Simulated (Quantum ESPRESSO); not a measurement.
**Grüneisen parameters and expansion of CaO (Fm-3m)**

Which modes of CaO drive its thermal expansion?

Measurements to reproduce:
- heat capacity C_P per formula unit 42.2 J/mol/K and bulk modulus 113 GPa near room temperature (given in “High-Throughput Prediction of Finite-Temperature Properties using the Quasi-Harmonic Approximation”, 2016, arXiv:1603.06924)

Program: Quantum ESPRESSO 7.5. Level of theory: DFT LDA, scalar-relativistic, plane waves, GBRV ultrasoft pseudopotentials. Results are calculated unless marked as measured.

## 1. The starting structure

The structure is cubic, space group Fm-3m (No. 225). Conventional cell: a = 4.813 Å, b = 4.813 Å, c = 4.813 Å, α = 90.00°, β = 90.00°, γ = 90.00°. Nearest to Ca lie 6 O at 2.41 Å. Nearest to O lie 6 Ca at 2.41 Å. Farther neighbours and most contacts between anions are not listed.

## 2. Probe on a coarse mesh

Before spending time, one coarse run tells the gap and the pressure of the starting cell.

probe.in

```
&control
   calculation = 'scf'
   prefix = 'x'
   outdir = './tmp'
   pseudo_dir = './pseudo'
   tprnfor = .true.
   tstress = .true.
   verbosity = 'high'
/
&system
   ibrav = 0
   nat = 2
   ntyp = 2
   ecutwfc = 45.0
   ecutrho = 270.0
   occupations = 'smearing'
   smearing = 'gaussian'
   degauss = 0.01
/
&electrons
   conv_thr = 1.0d-07
   mixing_beta = 0.7
   electron_maxstep = 100
/
ATOMIC_SPECIES
 Ca     40.0780  Ca.upf
 O      15.9990  O.upf
CELL_PARAMETERS angstrom
     0.000000000    2.406500000    2.406500000
     2.406500000    0.000000000    2.406500000
     2.406500000    2.406500000    0.000000000
ATOMIC_POSITIONS crystal
 Ca     0.000000000   0.000000000   0.000000000
 O      0.500000000   0.500000000   0.500000000
K_POINTS automatic
 6 6 6 0 0 0
```

Launch:

```console
OMP_NUM_THREADS=1 mpirun -n 8 pw.x -nk 8 -in probe.in > probe.out
```

Output:

```text
Program PWSCF v.7.5

     This program is part of the open-source Quantum ESPRESSO suite
     for quantum simulation of materials; please cite
         "P. Giannozzi et al., J. Phys.:Condens. Matter 21 395502 (2009);
         "P. Giannozzi et al., J. Phys.:Condens. Matter 29 465901 (2017);
         "P. Giannozzi et al., J. Chem. Phys. 152 154105 (2020);
     in publications or presentations arising from this work. More details at

     Message from routine setup:
     using ibrav=0 with symmetry is DISCOURAGED, use correct ibrav instead

     G-vector sticks info
     --------------------
     sticks:   dense  smooth     PW     G-vecs:    dense   smooth      PW
     Sum         769     511    163                14163     7727    1411

     Using Slab Decomposition

     bravais-lattice index     =            0
     lattice parameter (alat)  =       6.4313  a.u.
     unit-cell volume          =     188.0980 (a.u.)^3
     number of atoms/cell      =            2
     number of atomic types    =            2
     number of electrons       =        16.00
     number of Kohn-Sham states=           12
     kinetic-energy cutoff     =      45.0000  Ry
     charge density cutoff     =     270.0000  Ry
     scf convergence threshold =      1.0E-07
     mixing beta               =       0.7000
     number of iterations used =            8  plain     mixing
     Exchange-correlation= SLA  PZ   NOGX NOGC
                           (   1   1   0   0   0   0   0)

     celldm(1)=   6.431314  celldm(2)=   0.000000  celldm(3)=   0.000000
     celldm(4)=   0.000000  celldm(5)=   0.000000  celldm(6)=   0.000000

     crystal axes: (cart. coord. in units of alat)
               a(1) = (   0.000000   0.707107   0.707107 )
               a(2) = (   0.707107   0.000000   0.707107 )
               a(3) = (   0.707107   0.707107   0.000000 )

     reciprocal axes: (cart. coord. in units 2 pi/alat)
               b(1) = ( -0.707107  0.707107  0.707107 )
               b(2) = (  0.707107 -0.707107  0.707107 )
               b(3) = (  0.707107  0.707107 -0.707107 )

     PseudoPot. # 1 for Ca read from file:
     ./pseudo/Ca.upf
     Pseudo is Ultrasoft + core correction, Zval = 10.0
     Using radial grid of  845 points,  6 beta functions with:
                l(1) =   0
                l(2) =   0
                l(3) =   1
                l(4) =   1
                l(5) =   2
                l(6) =   2
     Q(r) pseudized with  8 coefficients,  rinner =    1.500   1.500   1.500
                                                       1.500   1.500

     PseudoPot. # 2 for O  read from file:
     ./pseudo/O.upf
     Pseudo is Ultrasoft + core correction, Zval =  6.0
     Using radial grid of  737 points,  5 beta functions with:
                l(1) =   0
                l(2) =   0
                l(3) =   1
                l(4) =   1
                l(5) =   2
     Q(r) pseudized with  8 coefficients,  rinner =    0.900   0.900   0.900
                                                       0.900   0.900

     atomic species   valence    mass     pseudopotential
     Ca               10.00    40.07800     Ca( 1.00)
     O                 6.00    15.99900     O ( 1.00)

     48 Sym. Ops., with inversion, found

                                    s                        frac. trans.

      isym =  1     identity

 cryst.   s( 1) = (     1          0          0      )
                  (     0          1          0      )
                  (     0          0          1      )

 cart.    s( 1) = (  1.0000000 -0.0000000  0.0000000 )
                  ( -0.0000000  1.0000000  0.0000000 )
                  ( -0.0000000  0.0000000  1.0000000 )

      isym =  2     180 deg rotation - cart. axis [0,0,1]

 cryst.   s( 2) = (     0          1         -1      )
                  (     1          0         -1      )
                  (     0          0         -1      )

 cart.    s( 2) = ( -1.0000000  0.0000000  0.0000000 )
                  (  0.0000000 -1.0000000  0.0000000 )
                  (  0.0000000 -0.0000000  1.0000000 )

      isym =  3     180 deg rotation - cart. axis [0,1,0]

 cryst.   s( 3) = (     0         -1          1      )
                  (     0         -1          0      )
                  (     1         -1          0      )

 cart.    s( 3) = ( -1.0000000 -0.0000000 -0.0000000 )
                  (  0.0000000  1.0000000 -0.0000000 )
                  (  0.0000000  0.0000000 -1.0000000 )

      isym =  4     180 deg rotation - cart. axis [1,0,0]

 cryst.   s( 4) = (    -1          0          0      )
                  (    -1          0          1      )
                  (    -1          1          0      )

 cart.    s( 4) = (  1.0000000  0.0000000 -0.0000000 )
                  ( -0.0000000 -1.0000000 -0.0000000 )
                  ( -0.0000000 -0.0000000 -1.0000000 )

      isym =  5     180 deg rotation - cart. axis [1,1,0]

 cryst.   s( 5) = (    -1          0          1      )
[...]
cart.    s( 5) = ( -0.0000000  1.0000000 -0.0000000 )
[...]
isym =  6     180 deg rotation - cart. axis [1,-1,0]

 cryst.   s( 6) = (     0         -1          0      )
[...]
cart.    s( 6) = (  0.0000000 -1.0000000 -0.0000000 )
[...]
isym =  7      90 deg rotation - cart. axis [0,0,-1]

 cryst.   s( 7) = (     0          1          0      )
[...]
cart.    s( 7) = (  0.0000000  1.0000000  0.0000000 )
[...]
isym =  8      90 deg rotation - cart. axis [0,0,1]

 cryst.   s( 8) = (     1          0         -1      )
[...]
cart.    s( 8) = ( -0.0000000 -1.0000000  0.0000000 )
[...]
isym =  9     180 deg rotation - cart. axis [1,0,1]

 cryst.   s( 9) = (    -1          1          0      )
[...]
cart.    s( 9) = (  0.0000000  0.0000000  1.0000000 )
[...]
isym = 10     180 deg rotation - cart. axis [-1,0,1]

 cryst.   s(10) = (     0          0         -1      )
[...]
cart.    s(10) = ( -0.0000000  0.0000000 -1.0000000 )
[...]
isym = 11      90 deg rotation - cart. axis [0,1,0]

 cryst.   s(11) = (     0          0          1      )
[...]
cart.    s(11) = ( -0.0000000 -0.0000000  1.0000000 )
[...]
isym = 12      90 deg rotation - cart. axis [0,-1,0]

 cryst.   s(12) = (     1         -1          0      )
[...]
cart.    s(12) = (  0.0000000 -0.0000000 -1.0000000 )
[...]
14.2815  15.6121  15.6283  15.6283

     occupation numbers
     1.0000   1.0000   1.0000   1.0000   1.0000   1.0000   1.0000   1.0000
     0.0000   0.0000   0.0000   0.0000

          k = 0.2357 0.0000-0.0000 (   950 PWs)   bands (ev):

   -29.7834 -11.1525 -10.8766 -10.8766  -7.4425   6.0976   7.1368   7.1368
    12.5777  13.0088  14.4228  14.4228

     occupation numbers
     1.0000   1.0000   1.0000   1.0000   1.0000   1.0000   1.0000   1.0000
     0.0000   0.0000   0.0000   0.0000

          k = 0.3536 0.1179-0.1179 (   953 PWs)   bands (ev):

   -29.7389 -11.5157 -10.9203 -10.9165  -7.1103   5.4737   6.5965   6.7709
    12.4949  14.3596  15.2780  15.3945

     occupation numbers
     1.0000   1.0000   1.0000   1.0000   1.0000   1.0000   1.0000   1.0000
     0.0000   0.0000   0.0000   0.0000

          k =-0.2357-0.4714 0.4714 (   958 PWs)   bands (ev):

   -29.7027 -11.7893 -10.9854 -10.9189  -6.8335   5.0757   6.1453   6.3138
    13.4917  14.8076  15.8820  16.3017

     occupation numbers
     1.0000   1.0000   1.0000   1.0000   1.0000   1.0000   1.0000   1.0000
     0.0000   0.0000   0.0000   0.0000

          k =-0.1179-0.3536 0.3536 (   961 PWs)   bands (ev):

   -29.7116 -11.7441 -11.0193 -10.8739  -6.8332   5.0799   6.1883   6.3627
    13.8417  14.6042  15.2303  15.8991

     occupation numbers
     1.0000   1.0000   1.0000   1.0000   1.0000   1.0000   1.0000   1.0000
     0.0000   0.0000   0.0000   0.0000

          k = 0.0000-0.2357 0.2357 (   949 PWs)   bands (ev):

[...]
occupation numbers
[...]
k = 0.4714 0.0000-0.0000 (   962 PWs)   bands (ev):

[...]
occupation numbers
[...]
k =-0.1179-0.5893 0.5893 (   966 PWs)   bands (ev):

[...]
occupation numbers
[...]
k =-0.0000-0.4714 0.4714 (   961 PWs)   bands (ev):

[...]
occupation numbers
[...]
k =-0.7071 0.0000 0.0000 (   982 PWs)   bands (ev):

   -29.6784 -11.4452 -11.0544 -11.0544  -7.5862   6.0097   6.9483   6.9483
    10.8158  15.3337  16.2001  16.8533

     occupation numbers
     1.0000   1.0000   1.0000   1.0000   1.0000   1.0000   1.0000   1.0000
     0.0000   0.0000   0.0000   0.0000

          k =-0.2357-0.4714 0.7071 (   958 PWs)   bands (ev):

   -29.7035 -11.5734 -11.0851 -10.9557  -7.0669   5.4591   6.3461   6.5668
    12.6030  14.7670  15.7410  15.9694

     occupation numbers
     1.0000   1.0000   1.0000   1.0000   1.0000   1.0000   1.0000   1.0000
     0.0000   0.0000   0.0000   0.0000

          k =-0.1179-0.3536 0.5893 (   952 PWs)   bands (ev):

   -29.6857 -11.5708 -11.1602 -11.0174  -7.0438   5.5733   6.2190   6.3090
    13.7439  13.7563  15.9696  16.3929

     occupation numbers
     1.0000   1.0000   1.0000   1.0000   1.0000   1.0000   1.0000   1.0000
     0.0000   0.0000   0.0000   0.0000

          k =-0.7071 0.2357 0.0000 (   956 PWs)   bands (ev):

   -29.6776 -11.3494 -11.2049 -11.1540  -7.2885   6.0983   6.2393   6.5028
    12.2211  14.8974  15.6405  17.0097

     occupation numbers
     1.0000   1.0000   1.0000   1.0000   1.0000   1.0000   1.0000   1.0000
     0.0000   0.0000   0.0000   0.0000

     the Fermi energy is     9.0797 ev

!    total energy              =    -107.50947748 Ry
     estimated scf accuracy    <       0.00000003 Ry
     smearing contrib. (-TS)   =      -0.00000000 Ry
     internal energy E=F+TS    =    -107.50947748 Ry

     The total energy is F=E-TS. E is the sum of the following terms:
     one-electron contribution =     -26.27091450 Ry
     hartree contribution      =      20.78121011 Ry
     xc contribution           =     -19.08538032 Ry
     ewald contribution        =     -82.93439277 Ry

     convergence has been achieved in   7 iterations

     Forces acting on atoms (cartesian axes, Ry/au):

     atom    1 type  1   force =     0.00000000    0.00000000   -0.00000000
     atom    2 type  2   force =     0.00000000    0.00000000   -0.00000000
     The non-local contrib.  to forces
     atom    1 type  1   force =    -0.00000000    0.00000000    0.00000000
     atom    2 type  2   force =     0.00000000    0.00000000   -0.00000000
     The ionic contribution  to forces
     atom    1 type  1   force =     0.00000000    0.00000000    0.00000000
     atom    2 type  2   force =     0.00000000   -0.00000000    0.00000000
     The local contribution  to forces
     atom    1 type  1   force =    -0.00000000    0.00000000   -0.00000000
     atom    2 type  2   force =    -0.00000000   -0.00000000   -0.00000000
     The core correction contribution to forces
     atom    1 type  1   force =    -0.00000000   -0.00000000    0.00000000
     atom    2 type  2   force =    -0.00000000   -0.00000000   -0.00000000
     The Hubbard contrib.    to forces
     atom    1 type  1   force =     0.00000000    0.00000000    0.00000000
     atom    2 type  2   force =     0.00000000    0.00000000    0.00000000
     The SCF correction term to forces
     atom    1 type  1   force =    -0.00000000    0.00000000    0.00000000
     atom    2 type  2   force =     0.00000000   -0.00000000   -0.00000000

     Total force =     0.000000     Total SCF correction =     0.000000

     Computing stress (Cartesian axis) and pressure

          total   stress  (Ry/bohr**3)                   (kbar)     P=      -72.92
  -0.00049568   0.00000000   0.00000000          -72.92        0.00        0.00
   0.00000000  -0.00049568  -0.00000000            0.00      -72.92       -0.00
   0.00000000  -0.00000000  -0.00049568            0.00       -0.00      -72.92

     kinetic stress (kbar)  18403.15     -0.00     -0.00
                               -0.00  18403.15     -0.00
                               -0.00     -0.00  18403.15

     local   stress (kbar)  -1932.33     -0.00      0.00
                               -0.00  -1932.33      0.00
                                0.00      0.00  -1932.33

     nonloc. stress (kbar)   4205.70      0.00      0.00
                                0.00   4205.70      0.00
                                0.00      0.00   4205.70

     hartree stress (kbar)   5417.43      0.00      0.00
                                0.00   5417.43      0.00
                                0.00      0.00   5417.43

     exc-cor stress (kbar)  -2993.32      0.00      0.00
                                0.00  -2993.32      0.00
                                0.00      0.00  -2993.32

     corecor stress (kbar)  -1553.49     -0.00     -0.00
                               -0.00  -1553.49     -0.00
                               -0.00     -0.00  -1553.49

     ewald   stress (kbar) -21620.06      0.00      0.00
                                0.00 -21620.06      0.00
                                0.00      0.00 -21620.06

     hubbard stress (kbar)      0.00      0.00      0.00
                                0.00      0.00      0.00
                                0.00      0.00      0.00

     DFT-D   stress (kbar)      0.00      0.00      0.00
[...]
XDM     stress (kbar)      0.00      0.00      0.00
[...]
dft-nl  stress (kbar)      0.00      0.00      0.00
                                0.00      0.00      0.00
                                0.00      0.00      0.00

     TS-vdW  stress (kbar)      0.00      0.00      0.00
                                0.00      0.00      0.00
                                0.00      0.00      0.00

     MDB     stress (kbar)      0.00      0.00      0.00
                                0.00      0.00      0.00
                                0.00      0.00      0.00

     3D-RISM stress (kbar)      0.00      0.00      0.00
                                0.00      0.00      0.00
                                0.00      0.00      0.00

     Writing all to output data dir ./tmp/x.save/ :
     XML data file, charge density, pseudopotentials, collected wavefunctions

   JOB DONE.
```

The job ended after 1.3 s (8 MPI ranks of Arm Neoverse V2, shared host; 9.8 s of CPU time).

A gap read on the k-mesh alone can miss the band edges.

Numbers from this step:

- volume per atom: 13.94 Å³
- pressure: -7.292 GPa
- gap on the k-mesh: 3.490 eV

The start is under -7.3 GPa at this level and looks like an insulator or semiconductor on this mesh.

(Continued in part 2 of 8.)

[Logs are printed without paths, hosts, clocks, repeated set-up lines and the standing remarks that a program may print on its own settings, such as how far it seeks lower states.]

[Hosts, paths, dates, database ids (printed as entryN), source tags and the programs' standing remarks are cut or masked in the printed files.]

[A step with changed settings may run another functional than the one named; its input shows which.]

[Of the runs on displaced cells, only some may be shown.]
